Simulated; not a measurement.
# F_i (void) in Si3N4 (P6_3/m), charge 0

Aim: the structure, spin and electronic states of F_i (void) in Si3N4 (P6_3/m) with charge 0. The model is a cell of 126 host atoms with 1 F put in.

Calculated with an electronic-structure code; plane-wave PAW DFT, PBEsol; relaxation and single points of a defect supercell.

## Step 1: The structure

The cell holds 127 atoms: 54 Si, 72 N and 1 F. Its edges and angles: a = 13.206 Å, b = 13.206 Å, c = 8.731 Å, α = 90.0°, β = 90.0°, γ = 120.0°. It derives from Si3N4 (space group P6_3/m). Nearest the centre at fractional (0.000, 1.000, 0.667): F127 at 0.00 Å, N117 at 2.52 Å, N121 at 2.52 Å, N112 at 2.52 Å, N76 at 2.52 Å, N69 at 2.52 Å, N84 at 2.52 Å, Si102 at 2.79 Å.

The host's dielectric constants go in as inputs: (4.29, 4.29, 4.37) for the electrons alone, (8.29, 8.29, 8.25) with the ions, from a response run on this crystal (DFPT, PBEsol) at that run's own cell.

The cell's shortest repeat is 8.7 Å.

The total moment is held at 1 μB.

## Step 2: Relaxing the atoms, PBEsol

Random displacements of about 0.05 Å break the site symmetry at the start, so that the relaxation can reach a distorted minimum if there is one. Forces are taken at one point at (¼, ¼, ¼). The electron count is odd, so at least one spin is unpaired; this run locks the moment at 1 μB.

q0_M1.relax/input.yaml

```yaml
crystal:
  lattice:
    - [11.43668588, 6.60297367, 0.0]
    - [-11.43668588, 6.60297367, 0.0]
    - [0.0, 0.0, 2.91025578]
  atoms:
    - { symbol: Si, position: [0.01950046, 0.80655545, 0.75] }
    - { symbol: Si, position: [0.3528338, 0.47322211, 0.75] }
    - { symbol: Si, position: [0.68616713, 0.13988878, 0.75] }
    - { symbol: Si, position: [0.21294502, 0.01950046, 0.25] }
    - { symbol: Si, position: [0.54627835, 0.68616713, 0.25] }
    - { symbol: Si, position: [0.87961168, 0.3528338, 0.25] }
    - { symbol: Si, position: [0.13988878, 0.45372165, 0.25] }
    - { symbol: Si, position: [0.47322211, 0.12038832, 0.25] }
    - { symbol: Si, position: [0.80655545, 0.78705498, 0.25] }
    - { symbol: Si, position: [0.19344455, 0.21294502, 0.75] }
    - { symbol: Si, position: [0.52677789, 0.87961168, 0.75] }
    - { symbol: Si, position: [0.86011122, 0.54627835, 0.75] }
    - { symbol: Si, position: [0.12038832, 0.6471662, 0.75] }
    - { symbol: Si, position: [0.45372165, 0.31383287, 0.75] }
    - { symbol: Si, position: [0.78705498, 0.98049954, 0.75] }
    - { symbol: Si, position: [0.31383287, 0.86011122, 0.25] }
    - { symbol: Si, position: [0.6471662, 0.52677789, 0.25] }
    - { symbol: Si, position: [0.98049954, 0.19344455, 0.25] }
    - { symbol: "N", position: [0.0, 0.66666667, 0.75] }
    - { symbol: "N", position: [0.33333333, 0.33333333, 0.75] }
    - { symbol: "N", position: [0.66666667, 0.0, 0.75] }
    - { symbol: "N", position: [0.0, 0.33333333, 0.25] }
    - { symbol: "N", position: [0.33333333, 0.0, 0.25] }
    - { symbol: "N", position: [0.66666667, 0.66666667, 0.25] }
    - { symbol: "N", position: [0.21345843, 0.45653274, 0.75] }
    - { symbol: "N", position: [0.54679176, 0.12319941, 0.75] }
    - { symbol: "N", position: [0.8801251, 0.78986608, 0.75] }
    - { symbol: "N", position: [0.09025902, 0.8801251, 0.25] }
    - { symbol: "N", position: [0.42359235, 0.54679176, 0.25] }
    - { symbol: "N", position: [0.75692569, 0.21345843, 0.25] }
    - { symbol: "N", position: [0.12319941, 0.57640765, 0.25] }
    - { symbol: "N", position: [0.45653274, 0.24307431, 0.25] }
    - { symbol: "N", position: [0.78986608, 0.90974098, 0.25] }
    - { symbol: "N", position: [0.21013392, 0.09025902, 0.75] }
    - { symbol: "N", position: [0.54346726, 0.75692569, 0.75] }
    - { symbol: "N", position: [0.87680059, 0.42359235, 0.75] }
    - { symbol: "N", position: [0.1198749, 0.21013392, 0.25] }
    - { symbol: "N", position: [0.45320824, 0.87680059, 0.25] }
    - { symbol: "N", position: [0.78654157, 0.54346726, 0.25] }
    - { symbol: "N", position: [0.24307431, 0.78654157, 0.75] }
    - { symbol: "N", position: [0.57640765, 0.45320824, 0.75] }
    - { symbol: "N", position: [0.90974098, 0.1198749, 0.75] }
  supercell: [1, 1, 3]
  defects: [{ interstitial: { symbol: F, position: [0.0, 1.0, 0.666667] } }]
basis:
  ecutwfc: 420
  xc_grid: 2
hamiltonian:
  xc: pbesol
  pseudopotentials: { kind: paw, paw: { folder: soft_1 }, xc_functional: pbe }
kpoints:
  mp_grid: { grid: [1, 1, 1], shift: [0.25, 0.25, 0.25] }
magnetization:
  spin_polarized: true
  initial_magnetization: 1
  spin_locking: { lock_magnetization: hard }
scf:
  occupations: { method: fixed }
  max_iter: 80
output:
  forces: true
  charged_corrections: { epsilon: [4.29, 4.29, 4.37], static_epsilon: [8.29, 8.29, 8.25] }
relax:
  f_tol: 0.02
  max_steps: 80
  random_displacement: { amplitude: 0.05, seed: 8967 }
checkpoint:
  write: "../q0_M1.relax.run"
  compress: false
  write_wavefunctions: true
  write_every: 100000
```

Command:

```sh
$ dft run input.yaml --threads 4 --pin off --max-ram 15073MiB --backend cpu --events-out ev --progress --plain --runs-dir out
```

Numbers of over 12 decimals in the logs are rounded to 6 here.

The program printed:

```text
[... repeated set-up lines and file paths are left out, and long positions are rounded to six places ...]
Engine: dft, aarch64-unknown-linux-gnu
Pseudopotentials: kind: paw
Pseudopotential: Si, paw, valence charge 4, recommended cutoff 420 eV (normal), soft_1/Si.paw
Pseudopotential: N, paw, valence charge 5, recommended cutoff 420 eV (normal), soft_1/N.paw
Pseudopotential: F, paw, valence charge 7, recommended cutoff 420 eV (normal), soft_1/F.paw
Functional definition: PBEsol
  exchange = pbesol_x
  correlation = pbesol_c
Crystal: 127 atoms, lattice volume = 1318.628 Å³
Basis set: ecut = 420 eV, 25805 PW (Γ), exchange–correlation on 180×180×120 points (8 copies of the dense FFT grid, shifted against one another)
Bands: 419, of which v1, the nominal top of the filled ones, is band 292 counted from 1 (291 counted from 0)
Symmetry: 1 space group operations
k-points: 1
Non-local potential: Si, projectors of the file, l = 0: 2, l = 1: 2, l = 2: 1
Non-local potential: N, projectors of the file, l = 0: 2, l = 1: 2, l = 2: 1
Non-local potential: F, projectors of the file, l = 0: 2, l = 1: 2, l = 2: 1
PAW form: soft (Blöchl's): semilocal exchange-correlation on the pseudo side does not see the compensation charge
PAW frozen core: Si, regenerated for the run's functional, and the local potential with it (the file was generated under x = pbe(κ = 0.804, μ = 0.219515), c = pbe(β = 0.066725))
PAW frozen core: N, regenerated for the run's functional, and the local potential with it (the file was generated under x = pbe(κ = 0.804, μ = 0.219515), c = pbe(β = 0.066725))
PAW frozen core: F, regenerated for the run's functional, and the local potential with it (the file was generated under x = pbe(κ = 0.804, μ = 0.219515), c = pbe(β = 0.066725))
PAW one-centre angular grid: Si, 110 points (default); XC on 64 Gauss nodes
PAW one-centre angular grid: N, 110 points (default); XC on 64 Gauss nodes
PAW one-centre angular grid: F, 110 points (default); XC on 64 Gauss nodes
Starting moments: Σ|m| = 1 μB on 127 of 127 sites
Initial wavefunctions: pseudopotential atomic-orbital guess
Functional: x = pbesol(κ = 0.804, μ = 0.123457), c = pbesol(β = 0.046)
SCF iter   1: F=—  HF=-61879.606046 eV  |F-HF|=—  |Δ(HF+E_count)|=         —  Δρ=9.66e-2 (↑9.62e-2 ↓9.66e-2)  dr2=6.84e2  dr2_m=7.01e-3  M=1.000 μB ∫|m|=1.002 μB  β_m=0.30  ethr=3.10e-3  ⟨swp⟩=7.0  Hψ=3583  notcnv=0  defer=238
preconditioner: auto → Resta (q_TF=auto, 2.381 Å⁻¹)  ε∞=3.6  [insulator: Δε(μ)=0.038 eV  Ē_g=15.321 eV  n_scr=282 (ndim 8)  ℏωp=24.7 eV  f_vac=0.008  ε∞_Penn≈3.6]
spin=Collinear: Resta preconditioning applied to the charge; magnetization (m = ρ↑ − ρ↓) channel mixes plain (no charge-response kernel on spin).
SCF iter   2: F=—  HF=-61788.969853 eV  |F-HF|=—  |Δ(HF+E_count)|=    9.06e1  Δρ=4.79e-2 (↑4.79e-2 ↓4.76e-2)  dr2=1.07e2  dr2_m=3.11e-2  M=1.000 μB ∫|m|=1.008 μB  β_m=0.32  ethr=3.10e-3  ⟨swp⟩=4.5  Hψ=2484  notcnv=0  defer=249
SCF iter   3: F=—  HF=-61763.982495 eV  |F-HF|=—  |Δ(HF+E_count)|=    2.50e1  Δρ=2.60e-2 (↑2.60e-2 ↓2.58e-2)  dr2=3.07e1  dr2_m=1.87e-2  M=1.000 μB ∫|m|=1.019 μB  β_m=0.48  ethr=3.10e-3  ⟨swp⟩=3.5  Hψ=1866  notcnv=0  defer=248
SCF iter   4: F=—  HF=-61758.016932 eV  |F-HF|=—  |Δ(HF+E_count)|=    5.97e0  Δρ=2.45e-2 (↑1.02e-2 ↓2.45e-2)  dr2=9.86e0  dr2_m=1.16e0  M=1.000 μB ∫|m|=1.132 μB  β_m=0.69  ethr=3.10e-3  ⟨swp⟩=3.5  Hψ=1453  notcnv=0  defer=248
SCF iter   5: F=—  HF=-61756.828831 eV  |F-HF|=—  |Δ(HF+E_count)|=    1.19e0  Δρ=1.21e-2 (↑4.21e-3 ↓1.21e-2)  dr2=2.25e0  dr2_m=3.23e-1  M=1.000 μB ∫|m|=1.094 μB  β_m=0.61  ethr=1.69e-3  ⟨swp⟩=4.0  Hψ=1510  notcnv=0  defer=248
SCF iter   6: F=—  HF=-61756.624828 eV  |F-HF|=—  |Δ(HF+E_count)|=   2.04e-1  Δρ=9.53e-3 (↑1.56e-3 ↓9.53e-3)  dr2=1.24e0  dr2_m=2.57e-1  M=1.000 μB ∫|m|=1.117 μB  β_m=0.48  ethr=3.85e-4  ⟨swp⟩=2.0  Hψ=1441  notcnv=0  defer=251
SCF iter   7: F=—  HF=-61756.560590 eV  |F-HF|=—  |Δ(HF+E_count)|=   6.42e-2  Δρ=5.20e-3 (↑1.07e-3 ↓5.20e-3)  dr2=2.64e-1  dr2_m=8.03e-2  M=1.000 μB ∫|m|=1.087 μB  β_m=0.50  ethr=2.13e-4  ⟨swp⟩=2.0  Hψ=610  notcnv=0  defer=251
SCF iter   8: F=—  HF=-61756.559975 eV  |F-HF|=—  |Δ(HF+E_count)|=   6.16e-4  Δρ=1.01e-3 (↑5.52e-4 ↓1.01e-3)  dr2=3.19e-2  dr2_m=3.28e-3  M=1.000 μB ∫|m|=1.088 μB  β_m=0.60  ethr=4.52e-5  ⟨swp⟩=3.0  Hψ=1184  notcnv=0  defer=251
SCF iter   9: F=—  HF=-61756.571318 eV  |F-HF|=—  |Δ(HF+E_count)|=   1.13e-2  Δρ=2.71e-3 (↑2.86e-4 ↓2.71e-3)  dr2=1.08e-1  dr2_m=2.29e-2  M=1.000 μB ∫|m|=1.086 μB  β_m=0.51  ethr=5.48e-6  ⟨swp⟩=4.0  Hψ=1186  notcnv=0  defer=251  recentre
SCF iter  10: F=—  HF=-61756.569447 eV  |F-HF|=—  |Δ(HF+E_count)|=   1.87e-3  Δρ=6.57e-4 (↑1.61e-4 ↓6.57e-4)  dr2=8.96e-3  dr2_m=1.06e-3  M=1.000 μB ∫|m|=1.090 μB  β_m=0.50  ethr=5.48e-6  ⟨swp⟩=3.0  Hψ=898  notcnv=0  defer=251
SCF iter  11: F=—  HF=-61756.570351 eV  |F-HF|=—  |Δ(HF+E_count)|=   9.04e-4  Δρ=3.40e-4 (↑8.56e-5 ↓3.40e-4)  dr2=1.43e-3  dr2_m=3.13e-4  M=1.000 μB ∫|m|=1.090 μB  β_m=0.57  ethr=1.54e-6  ⟨swp⟩=2.0  Hψ=843  notcnv=0  defer=251
SCF iter  12: F=—  HF=-61756.570999 eV  |F-HF|=—  |Δ(HF+E_count)|=   6.48e-4  Δρ=1.72e-4 (↑4.68e-5 ↓1.72e-4)  dr2=3.49e-4  dr2_m=9.06e-5  M=1.000 μB ∫|m|=1.090 μB  β_m=0.66  ethr=2.45e-7  ⟨swp⟩=2.0  Hψ=1025  notcnv=0  defer=251
SCF iter  13: F=—  HF=-61756.571185 eV  |F-HF|=—  |Δ(HF+E_count)|=   1.86e-4  Δρ=1.53e-4 (↑2.49e-5 ↓1.53e-4)  dr2=2.75e-4  dr2_m=6.95e-5  M=1.000 μB ∫|m|=1.091 μB  β_m=0.66  ethr=5.99e-8  ⟨swp⟩=2.0  Hψ=1177  notcnv=0  defer=251
SCF iter  14: F=—  HF=-61756.571196 eV  |F-HF|=—  |Δ(HF+E_count)|=   1.08e-5  Δρ=9.21e-5 (↑1.10e-5 ↓9.21e-5)  dr2=6.99e-5  dr2_m=2.64e-5  M=1.000 μB ∫|m|=1.091 μB  β_m=0.77  ethr=4.72e-8  ⟨swp⟩=2.0  Hψ=946  notcnv=0  defer=251
SCF iter  15: F=—  HF=-61756.571199 eV  |F-HF|=—  |Δ(HF+E_count)|=   3.61e-6  Δρ=6.34e-5 (↑8.44e-6 ↓6.34e-5)  dr2=3.56e-5  dr2_m=1.18e-5  M=1.000 μB ∫|m|=1.091 μB  β_m=0.86  ethr=1.20e-8  ⟨swp⟩=2.0  Hψ=948  notcnv=0  defer=251
SCF iter  16: F=—  HF=-61756.571197 eV  |F-HF|=—  |Δ(HF+E_count)|=   2.59e-6  Δρ=4.21e-5 (↑8.98e-6 ↓4.21e-5)  dr2=2.23e-5  dr2_m=4.53e-6  M=1.000 μB ∫|m|=1.091 μB  β_m=0.70  ethr=6.11e-9  ⟨swp⟩=2.0  Hψ=1177  notcnv=0  defer=251
SCF iter  17: F=—  HF=-61756.571198 eV  |F-HF|=—  |Δ(HF+E_count)|=   7.86e-7  Δρ=1.31e-5 (↑3.24e-6 ↓1.31e-5)  dr2=2.47e-6  dr2_m=4.79e-7  M=1.000 μB ∫|m|=1.091 μB  β_m=0.69  ethr=1.72e-9  ⟨swp⟩=2.0  Hψ=2079  notcnv=0
SCF iter  18: F=-61756.571198 eV  HF=-61756.571198 eV  |F-HF|=1.71e-8  |Δ(HF+E_count)|=   3.08e-7  Δρ=3.53e-6 (↑1.30e-6 ↓3.53e-6)  dr2=1.98e-7  dr2_m=3.40e-8  M=1.000 μB ∫|m|=1.091 μB  ethr=4.23e-10  ⟨swp⟩=3.0  Hψ=1562  notcnv=0
[...]
relax step   6: F+E_penalty+E_count = -61761.98047622 eV  Δ(F+E_penalty+E_count) = -4.300e-2 eV  max|allowed force component| = 2.548e-1 eV/Å  Δτ_max = 0.1952 Å  (10 SCF iters, dr2 threshold 1.35e-5 eV, accepted)
relax step   7: F+E_penalty+E_count = -61762.02281515 eV  Δ(F+E_penalty+E_count) = -4.234e-2 eV  max|allowed force component| = 2.968e-1 eV/Å  Δτ_max = 0.1955 Å  (7 SCF iters, dr2 threshold 6.49e-5 eV, accepted)
relax step   8: F+E_penalty+E_count = -61762.04960877 eV  Δ(F+E_penalty+E_count) = -2.679e-2 eV  max|allowed force component| = 2.901e-1 eV/Å  Δτ_max = 0.0522 Å  (6 SCF iters, dr2 threshold 8.81e-5 eV, accepted)
relax step   9: F+E_penalty+E_count = -61762.07131689 eV  Δ(F+E_penalty+E_count) = -2.171e-2 eV  max|allowed force component| = 3.189e-1 eV/Å  Δτ_max = 0.0994 Å  (7 SCF iters, dr2 threshold 8.04e-5 eV, accepted)
relax step  10: F+E_penalty+E_count = -61762.09049376 eV  Δ(F+E_penalty+E_count) = -1.918e-2 eV  max|allowed force component| = 2.057e-1 eV/Å  Δτ_max = 0.0554 Å  (8 SCF iters, dr2 threshold 9.72e-5 eV, accepted)
relax step  11: F+E_penalty+E_count = -61762.11454330 eV  Δ(F+E_penalty+E_count) = -2.405e-2 eV  max|allowed force component| = 2.103e-1 eV/Å  Δτ_max = 0.0760 Å  (11 SCF iters, dr2 threshold 1.76e-5 eV, accepted)
relax step  12: F+E_penalty+E_count = -61762.13896634 eV  Δ(F+E_penalty+E_count) = -2.442e-2 eV  max|allowed force component| = 1.976e-1 eV/Å  Δτ_max = 0.0507 Å  (12 SCF iters, dr2 threshold 1.84e-5 eV, accepted)
relax step  13: F+E_penalty+E_count = -61762.15142701 eV  Δ(F+E_penalty+E_count) = -1.246e-2 eV  max|allowed force component| = 2.187e-1 eV/Å  Δτ_max = 0.0523 Å  (11 SCF iters, dr2 threshold 3.45e-5 eV, accepted)
relax step  14: F+E_penalty+E_count = -61762.14617757 eV  Δ(F+E_penalty+E_count) = +5.249e-3 eV  max|allowed force component| = 5.598e-1 eV/Å  Δτ_max = 0.1286 Å  (9 SCF iters, dr2 threshold 4.23e-5 eV, rejected (line search))
relax step  15: F+E_penalty+E_count = -61762.12868908 eV  Δ(F+E_penalty+E_count) = +2.274e-2 eV  max|allowed force component| = 6.567e-1 eV/Å  Δτ_max = 0.0611 Å  (15 SCF iters, rejected (line search))
relax step  16: F+E_penalty+E_count = -61762.16424141 eV  Δ(F+E_penalty+E_count) = -1.281e-2 eV  max|allowed force component| = 9.834e-2 eV/Å  Δτ_max = 0.0298 Å  (13 SCF iters, accepted)
relax step  17: F+E_penalty+E_count = -61762.16909625 eV  Δ(F+E_penalty+E_count) = -4.855e-3 eV  max|allowed force component| = 8.402e-2 eV/Å  Δτ_max = 0.0533 Å  (11 SCF iters, dr2 threshold 1.96e-6 eV, accepted)
relax step  18: F+E_penalty+E_count = -61762.17082160 eV  Δ(F+E_penalty+E_count) = -1.725e-3 eV  max|allowed force component| = 5.583e-2 eV/Å  Δτ_max = 0.0187 Å  (9 SCF iters, dr2 threshold 1.43e-6 eV, accepted)
relax step  19: F+E_penalty+E_count = -61762.17161701 eV  Δ(F+E_penalty+E_count) = -7.954e-4 eV  max|allowed force component| = 1.566e-2 eV/Å  Δτ_max = 0.0058 Å  (7 SCF iters, dr2 threshold 1.38e-6 eV, accepted)
iter 1 solved again at ethr=8.31e-12 eV; its pass at ethr=3.10e-3 eV (dr2=4.85e-8 eV) is discarded
SCF iter   1: F=—  HF=-61762.171617 eV  |F-HF|=—  |Δ(HF+E_count)|=         —  Δρ=1.11e-6 (↑1.07e-6 ↓1.11e-6)  dr2=4.82e-8  dr2_m=1.10e-9  M=1.000 μB ∫|m|=1.089 μB  β_m=0.30  ethr=8.31e-12  ⟨swp⟩=1.0  Hψ=1870  notcnv=0  defer=244
SCF iter   2: F=-61762.171617 eV  HF=-61762.171617 eV  |F-HF|=1.49e-8  |Δ(HF+E_count)|=   8.16e-9  Δρ=8.12e-7 (↑8.07e-7 ↓8.12e-7)  dr2=2.77e-8  dr2_m=5.03e-10  M=1.000 μB ∫|m|=1.089 μB  ethr=8.27e-12  ⟨swp⟩=2.0  Hψ=1429  notcnv=0
SCF 20 converged in 2 iterations: F = -61762.171617 eV  dr2 = 2.77e-8
relax step  20: F+E_penalty+E_count = -61762.17161701 eV  Δ(F+E_penalty+E_count) = -6.570e-9 eV  max|allowed force component| = 1.566e-2 eV/Å  Δτ_max = 0.0000 Å  (2 SCF iters, accepted)
NSCF: frozen V_eff on 1 k-points
the band table was solved once a step of the walk had ended and its energy, with any forces and stress, was formed, with the checks that follow a solve (4302 applications of the Hamiltonian). They found nothing against the state; [...]
SCF converged after 2 iterations
Magnetization: 1.0000 μB (292.0000 up, 291.0000 down)
Absolute magnetization: 1.0909 μB (∫|ρ↑−ρ↓|, with the PAW one-centre terms)
Spin contamination: 0.0019 ħ² per cell (⟨S²⟩ above its minimum at these occupations)
Per-site moments (μB) at R_I (Å): [(8.81041204047402e-6, 0.709194), (4.604867573659336e-5, 0.714472), (3.3308764976116826e-6, 0.714969), [... 124 left out ...]
Free energy (F): -61762.171617 eV
Harris-Foulkes:  -61762.171617 eV  (|F-HF|=1.49e-8)
Internal energy: -61762.171617 eV  (E = F + TS)
E sigma→0 (E₀):  -61762.171617 eV
Fermi energy:    7.962317 (↑ 7.954692, ↓ 7.962317) eV
--- Per-component energies (eV) ---
  E_band       = 504.259622
  E_kinetic    = 12145.663783
  E_local      = -18572.494438  (includes V_loc(G=0)·N_el)
  E_nonlocal   = 3759.151131
  E_hartree    = 6535.218366
  E_xc         = -7449.004561
  E_vxc        = -8228.642707  (∫ρ·V_xc dr)
  E_paw        = -35992.370393  (= ΣΔE_a)
  E_vpaw       = -1669.918114  (= ΣTr[D̂ρ^β])
  E_aug_tail   = 0.065203  (compensation charges beyond the density's cutoff)
  E_ewald      = -22192.170544
  E_core_change = 3.769835  (= ΣΔE_core)
  E_smearing   = -0.000000  (= −TS)
  E_closure    = 0.000000  (closes the sum)
  Σ components = -61762.171617   (vs F -61762.171617, Δ=0.00e0)
--- Forces (eV/Å), atoms counted from 1 ---
  atom   1  Si     0.00290416     0.00421332    -0.00437369
  atom   2  Si    -0.00560899    -0.00323305     0.00062922
  [... 66 atoms left out ...]
  atom  69  N     -0.01340481    -0.00867926    -0.00028297
  [... 6 atoms left out ...]
  atom  76  N     -0.01057654     0.01477788    -0.00323020
  [... 7 atoms left out ...]
  atom  84  N      0.00250329     0.00003393    -0.00104194
  [... 3 atoms left out ...]
  atom  88  Si     0.01174080    -0.00094315     0.01566266
  [... 4 atoms left out ...]
  atom  93  Si    -0.00163340     0.00104447     0.00371679
  [... 8 atoms left out ...]
  atom 102  Si     0.00023884    -0.00296366    -0.00424258
  [... 9 atoms left out ...]
  atom 112  N     -0.00689675     0.00134474     0.00635333
  [... 4 atoms left out ...]
  atom 117  N     -0.00059212    -0.00892808     0.00145900
  [... 3 atoms left out ...]
  atom 121  N      0.00374337     0.00457748     0.00088755
  [... 5 atoms left out ...]
  atom 127  F     -0.00241883    -0.00221582    -0.00104132
  max |Σ_I F_I| component: 4.84e-5 eV/Å
--- Band table (eV) ---
  k-point 0 ↑: bands = ["-14.1265", "-9.7875", "-9.6243", "-9.6014", [... 411 left out ...] "17.2220", "17.2486", "17.2571", "17.2825"]
  k-point 0 ↓: bands = ["-14.1245", "-9.7773", "-9.6141", "-9.5898", [... 411 left out ...] "17.2265", "17.2541", "17.2628", "17.2872"]
--- Relaxed structure (20 steps of the walk, 18 accepted, 0 SCFs on fresh bases) ---
  F+E_penalty+E_count = -61762.17161701 eV   max|allowed force component| = 1.566e-2 eV/Å
  atoms:
    - { symbol: Si, position: [0.019777, 0.807609, 0.251883] }
    - { symbol: Si, position: [0.351982, 0.473226, 0.250548] }
    [... 66 atoms left out ...]
    - { symbol: N, position: [0.862585, 0.765651, 0.583885] }
    [... 6 atoms left out ...]
    - { symbol: N, position: [0.224065, 0.096732, 0.583771] }
    [... 7 atoms left out ...]
    - { symbol: N, position: [0.908371, 0.121531, 0.583871] }
    [... 3 atoms left out ...]
    - { symbol: Si, position: [0.217196, 0.021825, 0.751253] }
    [... 4 atoms left out ...]
    - { symbol: Si, position: [0.801594, 0.782844, 0.750356] }
    [... 8 atoms left out ...]
    - { symbol: Si, position: [0.980826, 0.193731, 0.749902] }
    [... 9 atoms left out ...]
    - { symbol: N, position: [0.095791, 0.881128, 0.754467] }
    [... 4 atoms left out ...]
    - { symbol: N, position: [0.788392, 0.907779, 0.750641] }
    [... 3 atoms left out ...]
    - { symbol: N, position: [0.120136, 0.209889, 0.750062] }
    [... 5 atoms left out ...]
    - { symbol: F, position: [0.005475, -0.033644, 0.583987] }
```

It took 25 min on 4 threads of Arm Neoverse V1, shared host; peak memory 5.6 GiB.

The steps of the relaxation:

```tsv
step	energy less that of the first step (eV)	largest force component (eV/Å)
1	0.0000	2.9519
2	-3.4416	1.7304
3	-5.2340	0.3858
4	-5.3153	0.1824
5	-5.3663	0.2456
6	-5.4093	0.2548
7	-5.4516	0.2968
8	-5.4784	0.2901
9	-5.5001	0.3189
10	-5.5193	0.2057
11	-5.5433	0.2103
12	-5.5678	0.1976
13	-5.5802	0.2187
14	-5.5750	0.5598
15	-5.5575	0.6567
16	-5.5930	0.0983
17	-5.5979	0.0840
18	-5.5996	0.0558
19	-5.6004	0.0157
20	-5.6004	0.0157
```

Relaxation steps 14, 15 were tried and not accepted.

The atoms that moved most (Å, from the sites as typed, ahead of the random displacement, the mean shift of all atoms taken out):

```tsv
atom	dx	dy	dz	length
F127	0.448	-0.188	-0.721	0.870
Si43	-0.414	0.185	0.004	0.453
N69	0.077	-0.278	0.006	0.288
N76	0.086	0.133	0.005	0.158
N61	-0.104	0.078	0.005	0.130
N112	0.052	0.041	0.040	0.078
N70	0.050	0.041	-0.031	0.072
Si54	-0.052	0.046	0.007	0.070
```

The largest force component ends at 0.0157 eV/Å, within the tolerance of 0.02 eV/Å. The energy fell by 5.60 eV, counted from the randomly displaced start.

Neighbours of F127 at the end:

```tsv
atom	distance (Å)
Si43	1.754
N69	2.363
N112	2.499
N70	2.500
N76	2.515
Si88	2.905
Si46	2.906
N84	2.911
Si52	2.931
Si93	2.951
N117	2.952
Si51	2.953
N75	2.953
Si57	2.958
```

Among the atoms that came to bonding distance: Si43–F127 1.75 Å (from 2.79).

(Continued in part 2 of 2.)

[Logs are printed without paths, hosts, clocks, repeated set-up lines and the standing remarks that a program may print on its own settings, such as how far it seeks lower states.]

[Hosts, paths, dates, database ids (printed as entryN), source tags and the programs' standing remarks are cut or masked in the printed files.]

[A defect's name tells the site on which it was built; relaxed atoms can leave that site.]

[For some hosts the program warned that the k-mesh of the response run may be too coarse for force constants and the static dielectric constant; such warnings are not shown here.]
